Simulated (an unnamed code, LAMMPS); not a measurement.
## Amorphous polyacrylonitrile (as short chains C14N4H18) at 480 K (108 atoms) in motion

How do the atoms of amorphous polyacrylonitrile (as short chains C14N4H18) at 480 K (108 atoms) move, and what local order do they keep?

Program: the unnamed code. Level of theory: Kohn-Sham DFT, PBE+D3(BJ), PAW (set soft_2), plane waves. Results are calculated unless marked as measured.

### 1. Starting point

The cell holds 108 atoms: 42 C, 12 N and 54 H. Cell: a = 10.691 Å, b = 10.691 Å, c = 10.691 Å, α = 90.0°, β = 90.0°, γ = 90.0°. 3 polyacrylonitrile chains of 4 units with methyl end groups placed at random, at 0.988 g/cm³; overlaps pushed apart, then 20 ps at 800 K with MMFF94 bonds, angles, torsions, charges and radii (Halgren, J. Comput. Chem. 17, 490 (1996)) in harmonic and 12-6 forms. Snapshot after 30 ps at 480 K and fixed volume.

Limits known from the start: The network of contacts between molecules at the start is that of the classical potential that made the cell. The density was typed from a rule of thumb and may lie off the real one at this temperature. Only the Γ point is sampled, in a cell whose shortest periodic width is 11 Å.

### 2. How the cell was made

A classical potential supplies the starting structure, since it reaches far longer times than DFT.

This step: classical MD, MMFF94 bonds, angles, torsions, charges and radii (Halgren, J. Comput. Chem. 17, 490 (1996)) in harmonic and 12-6 forms; charges of ions scaled by 0.8 (LAMMPS 22 Jul 2025 - Update 4).

in.lmp reads:

```
# amorphous polyacrylonitrile
units real
atom_style full
boundary p p p
bond_style harmonic
angle_style harmonic
dihedral_style opls
improper_style harmonic
special_bonds lj 0 0 0.5 coul 0 0 0.75
read_data data.lmp
neigh_modify delay 0 every 1 check yes one 4000
comm_modify cutoff 12.0
timestep 0.5
thermo_style custom step time temp pe press density
thermo_modify norm yes
# push overlapping molecules apart
pair_style soft 2.6
pair_coeff * * 0.0
variable a equal ramp(1,60)
fix ad all adapt 1 pair soft a * * v_a
velocity all create 800 652225 mom yes dist gaussian
fix lim all nve/limit 0.03
fix lan all langevin 800 800 50 652226 zero yes
thermo 1000
run 3000 post no
unfix ad
pair_style lj/cut/coul/long 9.0
pair_modify mix arithmetic tail yes
pair_coeff 1 1 0.0678 3.3680   # C
pair_coeff 2 2 0.0678 3.5530   # C
pair_coeff 3 3 0.0721 3.3270   # N
pair_coeff 4 4 0.0216 2.5400   # H
kspace_style pppm 1.0e-4
thermo 100
# [... 16 lines left out ...]
compute msd all msd com yes
thermo 7500
fix md all nvt temp 480 480 100
run 30000 post no
print "== T480: mean square displacement over the hold $(c_msd[4]:%.2f) A^2"
unfix md
uncompute msd
write_dump all custom T480.dump id type xs ys zs modify sort id
```

Run with:

```
lmp -in in.lmp -log none -nocite
```

Numbers of over 12 decimals in the logs are rounded to 6 here.

Output:

```text
LAMMPS (22 Jul 2025 - Update 4)
Reading data file ...
  orthogonal box = (0 0 0) to (10.69066 10.69066 10.69066)
  108 atoms
  orthogonal box = (0 0 0) to (10.69066 10.69066 10.69066)
  105 bonds
  192 angles
  243 dihedrals
   Step          Time           Temp          PotEng         Press         Density
         0   0              800            0.44995682    -10732.675      0.98799961
      1000   500            620.05987      2.6283866      34420.99       0.98799961
      2000   1000           707.41797      2.937014       37007.854      0.98799961
      3000   1500           560.44848      2.6387225      32456.392      0.98799961
WARNING: Bond/angle/dihedral extent > half of periodic box length
PPPM initialization ...
  G vector (1/distance) = 0.27315619
  grid = 5 5 5
  estimated relative force accuracy = 3.5295688e-05
WARNING: Bond/angle/dihedral extent > half of periodic box length
   Step          Time           Temp          PotEng         Press         Density
      3000   1500           560.44848      1.9913495      16712.923      0.98799961
      3100   1550           560.44848     -0.46751706     14285.384      0.98799961
[... 14 lines left out ...]
WARNING: Bond/angle/dihedral extent > half of periodic box length
   Step          Time           Temp          PotEng         Press         Density
      2000   1000           587.62295      1.0095106     -736.68439      0.98799961
[... 5 lines left out ...]
WARNING: Bond/angle/dihedral extent > half of periodic box length
WARNING: Bond/angle/dihedral extent > half of periodic box length
   Step          Time           Temp          PotEng         Press         Density
[... 4 lines left out ...]
WARNING: Bond/angle/dihedral extent > half of periodic box length
WARNING: Bond/angle/dihedral extent > half of periodic box length
   Step          Time           Temp          PotEng         Press         Density
[... 2 lines left out ...]
     52500   51500          475.01227      0.48111651    -859.81326      0.98799961
     60000   59000          511.3273       0.2636981      9904.0228      0.98799961
     67500   66500          456.60362      0.53695093     2058.4845      0.98799961
     72000   71000          456.80208      0.3584535      602.46126      0.98799961
WARNING: Bond/angle/dihedral extent > half of periodic box length
== T480: mean square displacement over the hold 3.71 A^2
```

The input also reads data.lmp (atoms, bonds and types; not printed here).

### 3. Single point at the start

A single point comes first, to see the forces before anything moves.

input.yaml reads:

```yaml
crystal:
  lattice:
    - [10.69066, 0.0, 0.0]
    - [0.0, 10.69066, 0.0]
    - [0.0, 0.0, 10.69066]
  atoms:
    - { symbol: C, position: [0.08033, 0.16566, 0.03011] }
    - { symbol: C, position: [0.09959, 0.28756, 0.11028] }
    - { symbol: C, position: [0.01154, 0.30557, 0.21546] }
    - { symbol: C, position: [0.88595, 0.30992, 0.1762] }
    - { symbol: "N", position: [0.78344, 0.33076, 0.14011] }
    - { symbol: C, position: [0.03367, 0.21002, 0.32132] }
    - { symbol: C, position: [0.03609, 0.25085, 0.4541] }
    - { symbol: C, position: [0.11504, 0.16512, 0.53839] }
    - { symbol: "N", position: [0.17853, 0.09791, 0.60023] }
    - { symbol: C, position: [0.89297, 0.25713, 0.50442] }
    - { symbol: C, position: [0.8495, 0.36317, 0.58263] }
    - { symbol: C, position: [0.93927, 0.38923, 0.68421] }
    - { symbol: "N", position: [0.0158, 0.40861, 0.75688] }
    - { symbol: C, position: [0.81232, 0.47868, 0.50269] }
    - { symbol: C, position: [0.69238, 0.47693, 0.42957] }
    - { symbol: C, position: [0.71342, 0.57725, 0.33565] }
    - { symbol: "N", position: [0.72919, 0.64923, 0.25821] }
    - { symbol: C, position: [0.57272, 0.50372, 0.50878] }
    - { symbol: H, position: [0.02787, 0.19907, 0.94769] }
    - { symbol: H, position: [0.16879, 0.12182, 0.99457] }
    - { symbol: H, position: [0.02495, 0.09493, 0.07728] }
    - { symbol: H, position: [0.19222, 0.28379, 0.15136] }
    - { symbol: H, position: [0.09785, 0.35952, 0.03981] }
    - { symbol: H, position: [0.04643, 0.39176, 0.26392] }
    - { symbol: H, position: [0.97219, 0.12428, 0.30615] }
    - { symbol: H, position: [0.12854, 0.17396, 0.29726] }
    - { symbol: H, position: [0.07371, 0.34108, 0.45534] }
    - { symbol: H, position: [0.82943, 0.25302, 0.43028] }
    - { symbol: H, position: [0.88109, 0.17711, 0.5677] }
    - { symbol: H, position: [0.75909, 0.32927, 0.61897] }
    - { symbol: H, position: [0.88508, 0.48343, 0.43403] }
    - { symbol: H, position: [0.83092, 0.56121, 0.55398] }
    - { symbol: H, position: [0.68455, 0.38258, 0.38237] }
    - { symbol: H, position: [0.54863, 0.42876, 0.57942] }
    - { symbol: H, position: [0.49948, 0.53952, 0.44889] }
    - { symbol: H, position: [0.60781, 0.5753, 0.58206] }
    - { symbol: C, position: [0.23736, 0.66104, 0.33663] }
    - { symbol: C, position: [0.1075, 0.69742, 0.37505] }
    - { symbol: C, position: [0.10696, 0.78959, 0.48736] }
    - { symbol: C, position: [0.9903, 0.87099, 0.47868] }
    - { symbol: "N", position: [0.91818, 0.94687, 0.4956] }
    - { symbol: C, position: [0.10817, 0.71882, 0.61179] }
    - { symbol: C, position: [0.16945, 0.79632, 0.71668] }
    - { symbol: C, position: [0.29606, 0.82346, 0.68626] }
    - { symbol: "N", position: [0.39537, 0.84441, 0.65389] }
    - { symbol: C, position: [0.08194, 0.89448, 0.76728] }
    - { symbol: C, position: [0.99456, 0.85, 0.87287] }
    - { symbol: C, position: [0.07676, 0.82058, 0.98084] }
    - { symbol: "N", position: [0.13151, 0.76612, 0.05447] }
    - { symbol: C, position: [0.88265, 0.76461, 0.83783] }
    - { symbol: C, position: [0.80097, 0.72439, 0.9486] }
    - { symbol: C, position: [0.73777, 0.83238, 0.00413] }
    - { symbol: "N", position: [0.68897, 0.92875, 0.03007] }
    - { symbol: C, position: [0.70961, 0.63156, 0.91302] }
    - { symbol: H, position: [0.30212, 0.65781, 0.4073] }
    - { symbol: H, position: [0.28007, 0.72981, 0.27368] }
    - { symbol: H, position: [0.23533, 0.56618, 0.28989] }
    - { symbol: H, position: [0.04642, 0.61809, 0.40428] }
    - { symbol: H, position: [0.04958, 0.74954, 0.29957] }
    - { symbol: H, position: [0.19325, 0.85033, 0.48239] }
    - { symbol: H, position: [0.16033, 0.64401, 0.58247] }
    - { symbol: H, position: [0.00757, 0.68355, 0.62645] }
    - { symbol: H, position: [0.19128, 0.73579, 0.79327] }
    - { symbol: H, position: [0.02974, 0.9403, 0.69925] }
    - { symbol: H, position: [0.14927, 0.96885, 0.80758] }
    - { symbol: H, position: [0.95583, 0.94205, 0.90576] }
    - { symbol: H, position: [0.91346, 0.67562, 0.8022] }
    - { symbol: H, position: [0.83494, 0.80584, 0.75318] }
    - { symbol: H, position: [0.86965, 0.67474, 0.00717] }
    - { symbol: H, position: [0.65907, 0.58562, 0.99389] }
    - { symbol: H, position: [0.63009, 0.67227, 0.8612] }
    - { symbol: H, position: [0.76929, 0.55817, 0.85816] }
    - { symbol: C, position: [0.41979, 0.53149, 0.85045] }
    - { symbol: C, position: [0.32157, 0.43183, 0.87742] }
    - { symbol: C, position: [0.32158, 0.31429, 0.80042] }
    - { symbol: C, position: [0.28661, 0.35812, 0.67108] }
    - { symbol: "N", position: [0.27394, 0.39723, 0.57091] }
    - { symbol: C, position: [0.4493, 0.24232, 0.79392] }
    [... 24 atom lines left out ...]
    - { symbol: H, position: [0.40817, 0.08784, 0.26118] }
    - { symbol: H, position: [0.45842, 0.96755, 0.16197] }
    - { symbol: H, position: [0.68079, 0.00769, 0.26921] }
    - { symbol: H, position: [0.66413, 0.87733, 0.43534] }
    - { symbol: H, position: [0.49596, 0.91825, 0.44074] }
    - { symbol: H, position: [0.53479, 0.82155, 0.31708] }
kpoints:
  mp_grid: { grid: [1, 1, 1] }
hamiltonian:
  xc: pbe
  dispersion: d3bj
scf:
  occupations: { method: gaussian, width: 0.05 }
output:
  forces: true
```

Run with:

```
dft run input.yaml --threads 4 --pin off --max-ram 8192MiB --backend cpu --events-out ev --progress --plain --runs-dir out
```

Output:

```text
Engine: dft, aarch64-unknown-linux-gnu
Pseudopotentials: kind: paw
Pseudopotential: C, paw, valence charge 4, recommended cutoff 420 eV (normal), C.paw
Pseudopotential: N, paw, valence charge 5, recommended cutoff 420 eV (normal), N.paw
Pseudopotential: H, paw, valence charge 1, recommended cutoff 420 eV (normal), H.paw
[... 5 lines on functional and potentials left out ...]
Crystal: 108 atoms, lattice volume = 1221.838 Å³
Basis set: ecut = 420 eV, 23847 PW (Γ), exchange–correlation on 144×144×144 points (8 copies of the dense FFT grid, shifted against one another)
Bands: 249, of which v1, the nominal top of the filled ones, is band 141 counted from 1 (140 counted from 0)
Symmetry: 1 space group operations
Space group: P1 (ITA 1), of the structure as read, at distance tolerance 1.1e-4 Å
k-points: 1
[... 7 lines on functional and potentials left out ...]
Initial density: superposition of atomic densities (neutral atoms: chi_scale 0, normalization atom), corrected by the library's trained network
Initial wavefunctions: pseudopotential atomic-orbital guess
Functional: x = pbe(κ = 0.804, μ = 0.219515), c = pbe(β = 0.066725)
SCF iter   1: F=—  HF=-16004.564805 eV  |F-HF|=—  |Δ(HF+E_count)|=         —  Δρ=4.48e-3  dr2=3.54e-1  ethr=1.77e-3  ⟨swp⟩=6.0  Hψ=1149  notcnv=0  defer=34
preconditioner: auto → Resta (q_TF=auto, 2.137 Å⁻¹)  ε∞=2.4  [insulator: Δε(μ)=5.818 eV  Ē_g=14.867 eV  σ=0.050 eV  W_gap=1.00  n_scr=202 (ndim 8)  ℏωp=17.8 eV  f_vac=0.243  D(μ)=0.00/eV (n_scr^D=0)  ε∞_Penn≈2.4]
SCF iter   2: F=—  HF=-16004.547600 eV  |F-HF|=—  |Δ(HF+E_count)|=   1.72e-2  Δρ=2.35e-3  dr2=9.16e-2  ethr=1.26e-4  ⟨swp⟩=2.0  Hψ=425  notcnv=0  defer=102
SCF iter   3: F=—  HF=-16004.548634 eV  |F-HF|=—  |Δ(HF+E_count)|=   1.03e-3  Δρ=1.46e-3  dr2=3.59e-2  ethr=3.25e-5  ⟨swp⟩=2.0  Hψ=294  notcnv=0  defer=16
automatic band count: iteration 3 solves 163 bands in place of 249: the levels show a gap, and the empty bands left out lie too high to hold charge; the band table lists the bands solved (type scf.n_extra_bands for more)
SCF iter   4: F=—  HF=-16004.547208 eV  |F-HF|=—  |Δ(HF+E_count)|=   1.43e-3  Δρ=4.33e-4  dr2=3.55e-3  ethr=1.27e-5  ⟨swp⟩=2.0  Hψ=283  notcnv=0  defer=16
SCF iter   5: F=—  HF=-16004.547147 eV  |F-HF|=—  |Δ(HF+E_count)|=   6.12e-5  Δρ=2.50e-4  dr2=9.91e-4  ethr=1.26e-6  ⟨swp⟩=2.0  Hψ=279  notcnv=0  defer=16
SCF iter   6: F=—  HF=-16004.547089 eV  |F-HF|=—  |Δ(HF+E_count)|=   5.83e-5  Δρ=1.44e-4  dr2=3.16e-4  ethr=3.51e-7  ⟨swp⟩=2.0  Hψ=285  notcnv=0  defer=16
SCF iter   7: F=—  HF=-16004.547042 eV  |F-HF|=—  |Δ(HF+E_count)|=   4.64e-5  Δρ=3.26e-5  dr2=1.74e-5  ethr=1.12e-7  ⟨swp⟩=2.0  Hψ=279  notcnv=0  defer=16
SCF iter   8: F=—  HF=-16004.548046 eV  |F-HF|=—  |Δ(HF+E_count)|=   1.00e-3  Δρ=1.92e-5  dr2=5.56e-6  ethr=6.18e-9  ⟨swp⟩=2.0  Hψ=300  notcnv=0  defer=16
SCF iter   9: F=—  HF=-16004.548045 eV  |F-HF|=—  |Δ(HF+E_count)|=   7.55e-7  Δρ=6.84e-6  dr2=6.52e-7  ethr=1.97e-9  ⟨swp⟩=2.0  Hψ=286  notcnv=0  defer=16
SCF iter  10: F=-16004.548045 eV  HF=-16004.548045 eV  |F-HF|=2.35e-8  |Δ(HF+E_count)|=   2.51e-8  Δρ=2.06e-6  dr2=6.61e-8  ethr=3.55e-11  ⟨swp⟩=2.0  Hψ=585  notcnv=0
SCF 1 converged in 10 iterations: F = -16004.548045 eV  dr2 = 6.61e-8
  greatest PAW one-centre occupation: 0.846 electrons in one spin orbital (limit 2), on the N atom at site 48 (counted from 0), in its partial waves of l = 0
SCF converged after 10 iterations
Free energy (F): -16004.548045 eV
Harris-Foulkes:  -16004.548045 eV  (|F-HF|=2.35e-8)
Internal energy: -16004.548045 eV  (E = F + TS)
E sigma→0 (E₀):  -16004.548045 eV
Fermi energy:    0.551682 eV
--- Per-component energies (eV) ---
  E_band       = -2157.697726
  E_kinetic    = 6087.824272
  E_local      = -19218.392948  (includes V_loc(G=0)·N_el)
  E_nonlocal   = 1815.144757
  E_hartree    = 6859.194415
  E_xc         = -3200.402056
  E_vxc        = -4004.763044  (∫ρ·V_xc dr)
  E_paw        = -5732.224322  (= ΣΔE_a)
  E_vpaw       = -555.825678  (= ΣTr[D̂ρ^β])
  E_aug_tail   = -0.072608  (compensation charges beyond the density's cutoff)
  E_ewald      = -2609.391969
  E_disp       = -6.227586  (pairwise vdW)
  E_smearing   = -0.000000  (= −TS)
  E_closure    = -0.000000  (closes the sum)
  Σ components = -16004.548045   (vs F -16004.548045, Δ=0.00e0)
--- Forces (eV/Å), atoms counted from 1 ---
  atom   1  C      0.14931962     0.75448139    -0.52974328
  atom   2  C      1.27837783    -1.99285160    -1.65397207
  atom   3  C      1.14412593     0.62364468     2.32494665
  atom   4  C     -3.52661909     1.66069886    -0.99635113
  atom   5  N      1.96415019    -0.70421010     0.78765275
  atom   6  C      0.88756597    -3.35050563    -1.83700035
  atom   7  C     -2.10963031    -1.51810094     1.80287979
  atom   8  C      0.62090029    -0.49345783     0.21862924
  atom   9  N     -1.68792799     1.80856209    -1.67114616
  atom  10  C      2.51474201    -1.35570926     1.44021386
  atom  11  C     -0.96224733     1.13961041     0.60093490
  atom  12  C     -1.84702844    -0.14552740    -1.61356593
  atom  13  N      1.14552147     0.37885839     1.29314169
  atom  14  C      1.83286355    -1.00539377     0.32875515
[...]
atom 107  H      0.34000661    -0.51828346     0.24230578
  atom 108  H      0.86885949     0.06254335    -0.13789544
  max |Σ_I F_I| component: 3.79e-5 eV/Å
```

Elapsed: 5.5 s, on 4 threads of Arm Neoverse V2, shared host; peak memory 1.1 GiB; 21 s of CPU time.

Numbers from this run:

| Property | Result |
| --- | --- |
| free energy | -16004.5480 eV |
| free energy per atom | -148.1903 eV/atom |
| SCF cycles | 10 |
| r.m.s. force component | 1.237 eV/Å |
| longest force | 5.117 eV/Å |
| Fermi energy | 0.5517 eV |

The r.m.s. force component of 1.2 eV/Å sets the starting point.

Neighbours are counted within 1.34 Å (H-C), 1.85 Å (C-C), 1.62 Å (C-N).

Length of the force by element and coordination:

| element | coordination | atoms | mean length of the force (eV/Å) | spread | least | most |
| --- | --- | --- | --- | --- | --- | --- |
| C | all | 42 | 2.46 | 1.05 | 0.619 | 5.12 |
| C | 2 | 12 | 2.85 | 1.36 | 0.619 | 5.12 |
| C | 4 | 30 | 2.31 | 0.852 | 0.870 | 3.92 |
| H | all | 54 | 1.24 | 0.685 | 0.289 | 3.15 |
| N | all | 12 | 2.47 | 1.02 | 0.549 | 3.81 |

(Part 1 of 4 ends here.)

[Logs are printed without paths, hosts, clocks, repeated set-up lines and the standing remarks that a program may print on its own settings, such as how far it seeks lower states.]

[Hosts, paths, dates, database ids (printed as entryN), source tags and the programs' standing remarks are cut or masked in the printed files.]

[The MMFF94 radii named for the starting cell were scaled by 0.96; in molecules described by MMFF94, hydrogen bound to N, O or S took a small fixed 12-6 site in their place.]
